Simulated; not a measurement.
In doubt: masses and optical values from hybrid runs of this build are listed as unsure, which bears on the screening that GW takes from such a start.

Rows from a G0W0 calculation on ZrO2 (P2_1/c) (G0W0 on HSE06, plane waves, PAW; PAW set soft_1; 4×4×4 mesh, 358 empty bands, screening to 108 eV, PAW set soft_1 files), in eV. Spin-orbit coupling is left out.

```tsv
row	k	band	start	Σx	Σc at the solution	Vxc
A	(-0.500, 0.000, 0.000)	c2	15.665	-10.915	-4.827	-16.472
B	(-0.500, 0.000, 0.000)	c1	14.694	-10.499	-4.560	-15.737
C	Γ	c2	15.488	-10.608	-5.036	-16.370
D	Γ	v1	9.433	-25.829	4.317	-21.747
E	Γ	c1	15.076	-9.758	-4.731	-15.104
F	(-0.500, 0.000, 0.000)	v1	9.354	-25.713	4.304	-21.634
```

Question: Give the quasiparticle energies and the shift of each level.

The quasiparticle equation reads E = start + Σx + Σc(E) − Vxc.

```tsv
row	E (eV)	shift (eV)
A	16.395	+0.730
B	15.372	+0.677
C	16.213	+0.725
D	9.668	+0.235
E	15.691	+0.614
F	9.579	+0.225
```

The gap over the computed points goes from 5.26 eV to 5.70 eV.

Limits: not at the basis limit; no spin-orbit coupling.

Measured cost of this study's runs, whether or not they are used above (ZrO2, 12 atoms), all on 1 × NVIDIA H100 80GB HBM3 (shared by up to 6 runs) with 3 threads of AMD EPYC 7R13 (Zen 3), shared host:

| run | level | k-mesh | cutoff | empty bands | screening cutoff | frequencies | runs | wall time |
| --- | --- | --- | --- | --- | --- | --- | --- | --- |
| SCF and bands | PBE | 4×4×4 | 420 eV | – | – | – | 1 | 14 s |
| G0W0 | PBE | 2×2×2 to 4×4×4 | 420 eV to 930 eV | 126 to 771 | 54 eV to 180 eV | contour deformation; plasmon pole | 7 | 15 s to 3 min each |
| SCF and bands | HSE06 | 4×4×4 | 420 eV | – | – | – | 1 | 56 s |
| SCF and bands | PBE, spin-orbit | 4×4×4 | 420 eV | – | – | – | 1 | 16 s |
| G0W0 | HSE06 | 4×4×4 | 420 eV | 358 | 108 eV | contour deformation | 1 | 3.2 min |
| SCF and optical response | PBE | 4×4×4 | 420 eV | – | – | – | 1 | 55 s |
| dielectric response | PBE | 4×4×4 | 420 eV | – | – | – | 1 | 43 s |
| G0W0 (altered settings) | PBE | 2×2×2 | 420 eV | 319 | 100 eV | contour deformation | 1 | 9.3 s |
| SCF and bands | PBE0 | 4×4×4 | 420 eV | – | – | – | 1 | 50 s |
| SCF and bands | LDA | 4×4×4 | 420 eV | – | – | – | 1 | 8.5 s |
| G0W0 | PBE0 | 4×4×4 | 420 eV | 358 | 108 eV | contour deformation | 1 | 2.5 min |
| SCF and bands | dielectric-dependent PBE0 | 4×4×4 | 420 eV | – | – | – | 1 | 69 s |

[Paths, hosts, dates, memory and timing lines, banners, echoed tables and standing remarks are left out of the program output.]

[Logs are printed without paths, hosts, clocks, repeated set-up lines and the standing remarks that a program may print on its own settings, such as how far it seeks lower states.]

[Runs of the session that timed out or met a known fault of the program may be left out.]

[Cells called generated may have been cut or substituted from an entry of the Crystallography Open Database or the Materials Project.]

[Hosts, paths, dates, database ids (printed as entryN), source tags and the programs' standing remarks are cut or masked in the printed files.]
